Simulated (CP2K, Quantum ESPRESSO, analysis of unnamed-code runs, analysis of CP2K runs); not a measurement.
# SiO2 (P3_121):V_O (site 2), a ladder of methods on one cell (CP2K), part 2 of 2

We place the charge-transition levels of V_O (site 2) in SiO2 (P3_121) with atom-centred orbitals, then repeat the energies at other levels of method to see what holds. Model: a cell of 72 host atoms with 1 O taken out.

CP2K 2026.2; CP2K Gaussian and plane waves DFT, PBEsol, SR-DZVP basis, GTH potentials; charged supercells in a uniform background, point-charge correction with alignment at far sites; energies and band edges count from a defect-free reference that was run again at each level.

So far. Step 2 (Band edges): The gap at this level is 6.62 eV. The plane-wave run of the sampling test gives 5.89 eV with the same functional, on its own k-points and positions; whether basis, potentials, k-points or positions make the difference was not traced.

## 3. Relaxing each charge state (continued)

Level of this step: CP2K Gaussian and plane waves DFT, PBEsol, SR-DZVP basis, GTH potentials; relaxation of all atoms of a defect supercell at fixed charge in a uniform background (CP2K).

Relaxation path:

| step | energy less that of the first step (eV) |
| --- | --- |
| 0 | 0.0000 |
| 1 | -0.6850 |
| 2 | -0.7575 |
| 3 | -0.8016 |
| 4 | -0.8189 |
| 5 | -0.8324 |
| 6 | -0.8411 |
| 7 | -0.8446 |
| 8 | -0.8556 |
| 9 | -0.8611 |
| 10 | -0.8622 |
| 11 | -0.8694 |
| 12 | -0.8731 |
| 13 | -0.8742 |
| 14 | -0.8754 |
| 15 | -0.8763 |
| 16 | -0.8769 |
| 17 | -0.8842 |

The atoms that moved most (Å, the mean shift of all atoms taken out):

| atom | dx | dy | dz | length |
| --- | --- | --- | --- | --- |
| O28 | 0.103 | -0.226 | 0.187 | 0.311 |
| O68 | -0.021 | 0.169 | -0.037 | 0.174 |
| O31 | 0.059 | -0.129 | -0.094 | 0.170 |
| O27 | 0.049 | -0.022 | 0.118 | 0.130 |
| O29 | -0.032 | 0.100 | 0.073 | 0.128 |
| O52 | 0.043 | -0.112 | -0.043 | 0.127 |
| O8 | -0.094 | -0.057 | 0.062 | 0.126 |
| Si20 | 0.028 | -0.101 | -0.065 | 0.124 |

Neighbours of the ideal centre at the end:

| atom | distance (Å) |
| --- | --- |
| Si20 | 1.650 |
| Si24 | 1.667 |
| O28 | 2.370 |
| O68 | 2.559 |
| O30 | 2.604 |
| O8 | 2.611 |
| O62 | 2.622 |
| O52 | 2.656 |

Energies on the run's own zero. States near gap, by row:

| spin | k | band | energy (eV) | filled by count |
| --- | --- | --- | --- | --- |
| up | 0 | 185 | 1.351 | 1 |
| up | 0 | 186 | 1.412 | 1 |
| up | 0 | 187 | 1.424 | 1 |
| up | 0 | 188 | 1.457 | 1 |
| up | 0 | 189 | 2.118 | 1 |
| up | 0 | 190 | 6.303 | 0 |
| up | 0 | 191 | 8.154 | 0 |
| up | 0 | 192 | 8.601 | 0 |
| up | 0 | 193 | 8.765 | 0 |
| down | 0 | 184 | 1.28 | 1 |
| down | 0 | 185 | 1.354 | 1 |
| down | 0 | 186 | 1.417 | 1 |
| down | 0 | 187 | 1.427 | 1 |
| down | 0 | 188 | 1.46 | 1 |
| down | 0 | 189 | 3.466 | 0 |
| down | 0 | 190 | 7.303 | 0 |
| down | 0 | 191 | 8.177 | 0 |
| down | 0 | 192 | 8.927 | 0 |

The states that were run, at the zone centre alone, on 1 thread of Arm Neoverse V2, shared host:

| charge | moment (μB) | outcome | structures computed | largest displacement of a host atom from its site (Å) | lowest empty less highest filled level (eV) |
| --- | --- | --- | --- | --- | --- |
| 0 | 0 | converged | 20 | 0.45 | 6.14 |
| −1 | 1 | not converged | - | - | - |
| +1 | 1 | converged | 18 | 0.34 | 1.35 |
| +2 | 0 | converged | 38 | 1.34 | 4.80 |

Against the host's sites the lattice moves most at charge +2 (1.34 Å); the smallest move among the states is 0.34 Å.

## 4. Corrections and levels

A charged cell interacts with its images and the background. The point-charge term, screened by the static dielectric constant, takes that out, and the potential far from the defect is aligned with the host's. Chemical potentials: O (O2 molecule) and Si (diamond), run alike.

By state, in eV; the first energy still holds the atoms taken out or put in:

| charge | moment (μB) | energy over the host, electrons at the valence top | point-charge term | potential shift at far sites | its spread | correction |
| --- | --- | --- | --- | --- | --- | --- |
| 0 | 0 | 438.000 | 0.000 | - | - | 0.000 |
| +1 | 1 | 437.291 | 0.449 | -0.151 | 0.048 | 0.297 |
| +2 | 0 | 434.079 | 1.794 | -0.377 | 0.340 | 1.041 |

Potentials at atomic sites for charge +1, some of the atoms; distances and the model charge refer to the site on which the defect was built:

| atom | distance from that site (Å) | potential less the host's (eV) | point-charge model (eV) |
| --- | --- | --- | --- |
| Si20 | 1.650 | -0.125 | -1.013 |
| O52 | 2.656 | -0.492 | -0.315 |
| O32 | 3.549 | -0.003 | -0.050 |
| O70 | 4.143 | -0.111 | 0.055 |
| Si4 | 4.618 | -0.026 | 0.071 |
| O66 | 4.863 | -0.104 | 0.033 |
| O16 | 5.150 | -0.051 | 0.125 |
| O14 | 5.430 | 0.013 | 0.118 |
| Si5 | 5.933 | 0.011 | 0.190 |
| Si40 | 6.677 | 0.059 | 0.240 |
| O13 | 7.329 | 0.061 | 0.230 |

Over the charge states the far sites scatter by a standard deviation of up to 0.34 eV about the model, a measure of how poorly the alignment is known.

Limit set by the element alone; other compounds of these elements are not counted. Chemical potentials from the elements' reference states: O 0.00 eV, Si -8.13 eV. Formation energies (O-rich), with the Fermi level at the valence top and at the conduction bottom (gap 6.62 eV):

| charge | at valence top (eV) | at conduction bottom (eV) | correction included (eV) |
| --- | --- | --- | --- |
| +2 | 2.18 | 15.42 | 1.04 |
| +1 | 4.65 | 11.27 | 0.30 |
| 0 | 5.06 | 5.06 | 0.00 |

```
Fermi level (eV)  lowest formation energy (eV)
            0.00                          2.18
            0.60                          3.38
            1.20                          4.58
            1.80                          5.06
            2.41                          5.06
            3.01                          5.06
            3.62                          5.06
            4.22                          5.06
            4.82                          5.06
            5.42                          5.06
            6.02                          5.06
            6.62                          5.06
```

Limit set by the element alone; other compounds of these elements are not counted. Chemical potentials from the elements' reference states: Si 0.00 eV, O -4.07 eV. Formation energies (Si-rich), with the Fermi level at the valence top and at the conduction bottom (gap 6.62 eV):

| charge | at valence top (eV) | at conduction bottom (eV) | correction included (eV) |
| --- | --- | --- | --- |
| +2 | -1.89 | 11.36 | 1.04 |
| +1 | 0.58 | 7.20 | 0.30 |
| 0 | 0.99 | 0.99 | 0.00 |

Fermi level (eV), lowest formation energy (eV) and a bar from the least value:
```
     0.00      -1.89 
     0.60      -0.68 #############
     1.20       0.52 #########################
     1.80       0.99 ##############################
     2.41       0.99 ##############################
     3.01       0.99 ##############################
     3.62       0.99 ##############################
     4.22       0.99 ##############################
     4.82       0.99 ##############################
     5.42       0.99 ##############################
     6.02       0.99 ##############################
     6.62       0.99 ##############################
```

So at this level: (+2/+1) at 2.47 eV (3.21 without the correction) and (+1/0) at 0.41 eV (0.71 without the correction), in a gap of 6.62 eV. Charge +1 is not the lowest at any Fermi level, so the levels next to it are not crossed: the charge changes at (+2/0), 1.44 eV. At the zone centre alone a defect band is sampled at one point, which in cells of this size can move these levels by tenths of an eV or more.

## 5. CP2K, HSE06, UZH-DZVP, ADMM, with orbitals at the vacancy, Γ

PBEsol makes the gap too small and spreads bound carriers. HSE06 mixes in exact exchange, which the auxiliary density matrix method (ADMM) makes affordable here, with the basis and potentials made for hybrids (UZH-DZVP); a short PBE run supplies the starting orbitals and screens the integrals. The structures are kept, so only the electrons respond.

Input file defect.inp:

```
&GLOBAL
  PROJECT defect
  RUN_TYPE ENERGY
  PRINT_LEVEL LOW
&END GLOBAL
&FORCE_EVAL
  METHOD QS
  &DFT
    BASIS_SET_FILE_NAME BASIS_MOLOPT_UZH
    BASIS_SET_FILE_NAME BASIS_ADMM_UZH
    POTENTIAL_FILE_NAME POTENTIAL_UZH
    CHARGE 2
    &AUXILIARY_DENSITY_MATRIX_METHOD
      ADMM_TYPE ADMM2
      EXCH_CORRECTION_FUNC PBEX
    &END AUXILIARY_DENSITY_MATRIX_METHOD
    WFN_RESTART_FILE_NAME start-RESTART.wfn
    &MGRID
      CUTOFF 500
      REL_CUTOFF 45
      NGRIDS 5
    &END MGRID
    &QS
      METHOD GPW
      MIN_PAIR_LIST_RADIUS -1
      EPS_DEFAULT 1.0E-10
    &END QS
    &SCF
      SCF_GUESS RESTART
      EPS_SCF 1.0E-6
      MAX_SCF 16
      &OT ON
        MINIMIZER DIIS
        PRECONDITIONER FULL_SINGLE_INVERSE
        ENERGY_GAP 0.001
      &END OT
      &OUTER_SCF ON
        EPS_SCF 1.0E-6
        MAX_SCF 12
      &END OUTER_SCF
    &END SCF
    &XC
      &XC_FUNCTIONAL
        &HYB_GGA_XC_HSE06
        &END HYB_GGA_XC_HSE06
      &END XC_FUNCTIONAL
      &HF
        FRACTION 0.25
        &SCREENING
          EPS_SCHWARZ 1.0E-6
          SCREEN_ON_INITIAL_P T
        &END SCREENING
        &MEMORY
          MAX_MEMORY 1265
        &END MEMORY
        &INTERACTION_POTENTIAL
          POTENTIAL_TYPE SHORTRANGE
          OMEGA 0.11
        &END INTERACTION_POTENTIAL
      &END HF
    &END XC
    &PRINT
      &MULLIKEN ON
        &EACH
          QS_SCF 0
          GEO_OPT 0
          CELL_OPT 0
          MD 0
        &END EACH
        ADD_LAST NUMERIC
      &END MULLIKEN
      &MO_CUBES ON
        NHOMO 8
        NLUMO 5
        WRITE_CUBE F
        &EACH
          QS_SCF 0
          GEO_OPT 0
          CELL_OPT 0
          MD 0
        &END EACH
        ADD_LAST NUMERIC
      &END MO_CUBES
      &E_DENSITY_CUBE ON
        STRIDE 2 2 2
        &EACH
          QS_SCF 0
          GEO_OPT 0
          CELL_OPT 0
          MD 0
        &END EACH
        ADD_LAST NUMERIC
      &END E_DENSITY_CUBE
      &V_HARTREE_CUBE ON
        STRIDE 2 2 2
        &EACH
          QS_SCF 0
          GEO_OPT 0
          CELL_OPT 0
          MD 0
        &END EACH
        ADD_LAST NUMERIC
      &END V_HARTREE_CUBE
    &END PRINT
  &END DFT
  &SUBSYS
    &CELL
      A 9.8299324000 0.0000000000 0.0000000000
      B 0.0000000000 8.5129712000 0.0000000000
      C 0.0000000000 0.0000000000 10.8626022000
      PERIODIC XYZ
    &END CELL
    &COORD
      Si  1.3133720000 2.2719000000 0.0844940000
      Si  3.7036840000 6.4762060000 0.0756000000
      Si  1.1192160000 6.2332300000 3.6185980000
[... 5 atom lines left out ...]
      O   0.7350090000 3.6991450000 0.5925920000
[... 15 atom lines left out ...]
      O   0.3645530000 1.6346190000 9.7797130000
[... 3 atom lines left out ...]
      O   1.3814280000 7.2385790000 7.7530800000
[... 1 atom line left out ...]
      O   1.2395810000 1.2073850000 6.7356580000
[... 31 atom lines left out ...]
      O   8.0791140000 7.9396240000 6.0842480000
[... 5 atom lines left out ...]
      O   8.1500330000 0.4962230000 8.5418140000
[... 2 atom lines left out ...]
      Og 3.7849299861 5.4603303028 6.6586985667
    &END COORD
    &KIND Og
      ELEMENT O
      BASIS_SET DZVP-MOLOPT-PBE0-GTH-q6
      BASIS_SET AUX_FIT admm-dz-q6
      GHOST T
    &END KIND
    &KIND Si
      BASIS_SET DZVP-MOLOPT-PBE0-GTH-q4
      POTENTIAL GTH-PBE0-q4
      BASIS_SET AUX_FIT admm-dz-q4
    &END KIND
    &KIND O
      BASIS_SET DZVP-MOLOPT-PBE0-GTH-q6
      POTENTIAL GTH-PBE0-q6
      BASIS_SET AUX_FIT admm-dz-q6
    &END KIND
    &PRINT
      &ATOMIC_COORDINATES ON
      &END ATOMIC_COORDINATES
      &CELL ON
      &END CELL
    &END PRINT
  &END SUBSYS
  &PRINT
    &FORCES ON
    &END FORCES
  &END PRINT
&END FORCE_EVAL
```

Input file start.inp:

```
&GLOBAL
  PROJECT start
  RUN_TYPE ENERGY
  PRINT_LEVEL LOW
&END GLOBAL
&FORCE_EVAL
  METHOD QS
  &DFT
    BASIS_SET_FILE_NAME BASIS_MOLOPT_UZH
    BASIS_SET_FILE_NAME BASIS_ADMM_UZH
    POTENTIAL_FILE_NAME POTENTIAL_UZH
    CHARGE 2
    &MGRID
      CUTOFF 500
      REL_CUTOFF 45
      NGRIDS 5
    &END MGRID
    &QS
      METHOD GPW
      EPS_DEFAULT 1.0E-10
    &END QS
    &SCF
      SCF_GUESS ATOMIC
      EPS_SCF 1.0E-4
      MAX_SCF 16
      &OT ON
        MINIMIZER DIIS
        PRECONDITIONER FULL_ALL
        ENERGY_GAP 0.001
      &END OT
      &OUTER_SCF ON
        EPS_SCF 1.0E-4
        MAX_SCF 12
      &END OUTER_SCF
    &END SCF
    &XC
      &XC_FUNCTIONAL PBE
      &END XC_FUNCTIONAL
    &END XC
    &PRINT
      &MULLIKEN ON
        &EACH
          QS_SCF 0
          GEO_OPT 0
          CELL_OPT 0
          MD 0
        &END EACH
        ADD_LAST NUMERIC
      &END MULLIKEN
      &MO_CUBES ON
        NHOMO 8
        NLUMO 5
        WRITE_CUBE F
        &EACH
          QS_SCF 0
          GEO_OPT 0
          CELL_OPT 0
          MD 0
        &END EACH
        ADD_LAST NUMERIC
      &END MO_CUBES
    &END PRINT
  &END DFT
  &SUBSYS
    &CELL
      A 9.8299324000 0.0000000000 0.0000000000
      B 0.0000000000 8.5129712000 0.0000000000
      C 0.0000000000 0.0000000000 10.8626022000
      PERIODIC XYZ
    &END CELL
    &COORD
      Si  1.3133720000 2.2719000000 0.0844940000
      Si  3.7036840000 6.4762060000 0.0756000000
      Si  1.1192160000 6.2332300000 3.6185980000
[... 5 atom lines left out ...]
      O   0.7350090000 3.6991450000 0.5925920000
[... 15 atom lines left out ...]
      O   0.3645530000 1.6346190000 9.7797130000
[... 3 atom lines left out ...]
      O   1.3814280000 7.2385790000 7.7530800000
[... 1 atom line left out ...]
      O   1.2395810000 1.2073850000 6.7356580000
[... 31 atom lines left out ...]
      O   8.0791140000 7.9396240000 6.0842480000
[... 5 atom lines left out ...]
      O   8.1500330000 0.4962230000 8.5418140000
[... 2 atom lines left out ...]
      Og 3.7849299861 5.4603303028 6.6586985667
    &END COORD
    &KIND Og
      ELEMENT O
      BASIS_SET DZVP-MOLOPT-PBE0-GTH-q6
      GHOST T
    &END KIND
    &KIND Si
      BASIS_SET DZVP-MOLOPT-PBE0-GTH-q4
      POTENTIAL GTH-PBE0-q4
    &END KIND
    &KIND O
      BASIS_SET DZVP-MOLOPT-PBE0-GTH-q6
      POTENTIAL GTH-PBE0-q6
    &END KIND
    &PRINT
      &ATOMIC_COORDINATES ON
      &END ATOMIC_COORDINATES
      &CELL ON
      &END CELL
    &END PRINT
  &END SUBSYS
  &PRINT
    &FORCES ON
    &END FORCES
  &END PRINT
&END FORCE_EVAL
```

Launch:

```bash
OMP_NUM_THREADS=1 cp2k.psmp -i start.inp -o start.out
OMP_NUM_THREADS=1 cp2k.psmp -i defect.inp -o defect.out
```

Numbers of over 12 decimals in the logs are rounded to 6 here.

The program printed:

```text
CP2K| version string:                                       CP2K version 2026.2
 CP2K| Input file name                                                defect.inp

[...]
GLOBAL| Basis set file name                                    BASIS_MOLOPT_UZH
 GLOBAL| Potential file name                                       POTENTIAL_UZH
[...]
GLOBAL| Project name                                                     defect
 GLOBAL| Run type                                                         ENERGY
[...]
GLOBAL| Total number of message passing processes                             1
 GLOBAL| Number of threads for this process                                    1
[...]
CELL| Volume [angstrom^3]:                                           909.003532
 CELL| Vector a [angstrom]:       9.830     0.000     0.000   |a| =     9.829932
 CELL| Vector b [angstrom]:       0.000     8.513     0.000   |b| =     8.512971
 CELL| Vector c [angstrom]:       0.000     0.000    10.863   |c| =    10.862602
 CELL| Angle (b,c), alpha [degree]:                                    90.000000
 CELL| Angle (a,c), beta  [degree]:                                    90.000000
 CELL| Angle (a,b), gamma [degree]:                                    90.000000
 CELL| Numerically orthorhombic:                                             YES
 CELL| Periodicity                                                           XYZ

[...]
TOTAL NUMBERS AND MAXIMUM NUMBERS

  Total number of            - Atomic kinds:                                   3
                             - Atoms:                                         72
                             - Shell sets:                                    72
[...]
Hartree-Fock Exchange energy:                               -36.137341

  Total energy:                                              -851.574816

  outer SCF iter =    1 RMS gradient =   0.72E-06 energy =       -851.5748156125
  outer SCF loop converged in   1 iterations or    9 steps

 The electron density is written in Cube    file format to the file:

 defect-ELECTRON_DENSITY-1_0.cube

 !-----------------------------------------------------------------------------!
                     Mulliken Population Analysis

 #  Atom  Element  Kind  Atomic population                           Net charge
       1     Si       1          2.629440                              1.370560
       2     Si       1          2.647864                              1.352136
       3     Si       1          2.668661                              1.331339
[...]
71     O        2          6.648581                             -0.648581
      72     O        3         -0.016569                              0.016569
 # Total charge                            376.000000                  2.000000

 !-----------------------------------------------------------------------------!

  Eigenvalues of the occupied subspace spin            1
 ---------------------------------------------
      -0.78668193     -0.77827992     -0.76046789     -0.75558658
      -0.75401628     -0.75004036     -0.74858781     -0.74536553
      -0.74072876     -0.74009236     -0.73664433     -0.73355944
[...]
0.00902284      0.01173894      0.01390591      0.01480690
 Fermi Energy [eV] :    0.402916

  Using OT eigensolver for additional unoccupied orbitals spin            1
  Lowest Eigenvalues of the unoccupied subspace spin            1
 -----------------------------------------------------
 OT| Eigensolver reached convergence in 93 iterations
       0.25023114      0.27855176      0.29760906      0.34105176
       0.35865537

 HOMO - LUMO gap [eV] :    6.406219

 ENERGY| Total FORCE_EVAL ( QS ) energy [hartree]           -851.574816
```

By state, in eV; the first energy still holds the atoms taken out or put in:

| charge | moment (μB) | energy over the host, electrons at the valence top | point-charge term | potential shift at far sites | its spread | correction |
| --- | --- | --- | --- | --- | --- | --- |
| 0 | 0 | 439.096 | 0.000 | - | - | 0.000 |
| +1 | 1 | 437.481 | 0.449 | -0.139 | 0.046 | 0.310 |
| +2 | 0 | 433.403 | 1.794 | -0.375 | 0.362 | 1.044 |

Against the first level the gap goes from 6.62 to 7.93 eV, and the level that moves most, (+1/0), from 0.41 to 1.30 eV; counted from the conduction bottom it moves by 0.41 eV, so it follows the conduction band more closely, by this count alone (no common zero is set between the two levels of method). Charge +1 is not the lowest at any Fermi level, so the levels next to it are not crossed: the charge changes at (+2/0), 2.32 eV.

## 6. Side by side

Gap and levels in eV, each above its own valence top:

| level of method | gap | (+2/+1) | (+1/0) | runs |
| --- | --- | --- | --- | --- |
| CP2K, PBEsol, SR-DZVP, with orbitals at the vacancy, Γ | 6.62 | 2.47 | 0.41 | relaxations |
| CP2K, HSE06, UZH-DZVP, ADMM, with orbitals at the vacancy, Γ | 7.93 | 3.34 | 1.30 | single points |

Formation energies in eV with the Fermi level at the valence top and the elements as references, each run at its own level:

| level of method | +2 | +1 | 0 |
| --- | --- | --- | --- |
| CP2K, PBEsol, SR-DZVP, with orbitals at the vacancy, Γ | 2.18 | 4.65 | 5.06 |
| CP2K, HSE06, UZH-DZVP, ADMM, with orbitals at the vacancy, Γ | 0.59 | 3.94 | 5.24 |

## 7. Results

```yaml
gap_of_the_host_cp2k_pbesol: 6.62 eV
gap_with_hse06: 7.93 eV
level_plus_2_over_0_cp2k_pbesol_sr_dzvp_with_orbitals_at_the_vacancy_gamma: 1.44 eV above the valence top
level_plus_2_over_0_cp2k_hse06_uzh_dzvp_admm_with_orbitals_at_the_vacancy_gamma: 2.32 eV above the valence top
```

In words: At the level trusted most (CP2K, HSE06, UZH-DZVP, ADMM, with orbitals at the vacancy, Γ) the charge changes at 2.32 eV (+2/0) above the valence top, in a gap of 7.93 eV. Charge −1 was not obtained at that level, so the range of the outermost state is not bounded on that side. HSE06, with its own basis and potentials, opens the gap by 1.31 eV, and the levels move by 0.88 to 0.89 eV against the valence top (levels between neighbouring charges, crossed or not); a relaxation under the hybrid, not done here, would move them further. Runs with Quantum ESPRESSO plane-wave DFT, PBEsol, PseudoDojo 0.4.1 SR PBEsol standard potentials (one or more hit the time limit) were made too; they are left aside, since no levels on a mended reference were formed for them. CP2K warns that the screened exchange reaches further than half the cell and that total energies may suffer; neither this nor the small auxiliary basis was tested against a larger cell or plane waves, so the hybrid's gap and levels are rough. Not obtained: charge −1 with moment 1 μB (not converged). The formation energy turns negative for some Fermi levels (Si-rich), which would push the Fermi level away from there. Only the charges 0, +1 and +2 were placed; others may be stable too. With its standard share of exact exchange, a screened hybrid still makes the gap of so wide-gap an insulator too small, which bears on the distance of the levels from both edges. What this leaves open: sampling at the zone centre alone can move energies of charged and open-shell states by tenths of an eV or more in cells of this size; the images are only 8.5 Å apart; where a gas molecule sets a chemical potential or the host's formation energy, its binding is uncorrected.

[Logs are printed without paths, hosts, clocks, repeated set-up lines and the standing remarks that a program may print on its own settings, such as how far it seeks lower states.]

[Hosts, paths, dates, database ids (printed as entryN), source tags and the programs' standing remarks are cut or masked in the printed files.]

[For some hosts the program warned that the k-mesh of the response run may be too coarse for force constants and the static dielectric constant; such warnings are not shown here.]

[Charge tables in the logs are Mulliken or Hirshfeld populations, whose sizes and signs can differ; where basis functions stand at a vacancy, SIESTA counts their charge against the missing atom's valence.]

[In relaxation paths of CP2K, step 0 can be the structure after the first move, since the trajectory file begins there, and the last row can be the final structure solved once more.]

[This study's Quantum ESPRESSO runs used version 7.5.]
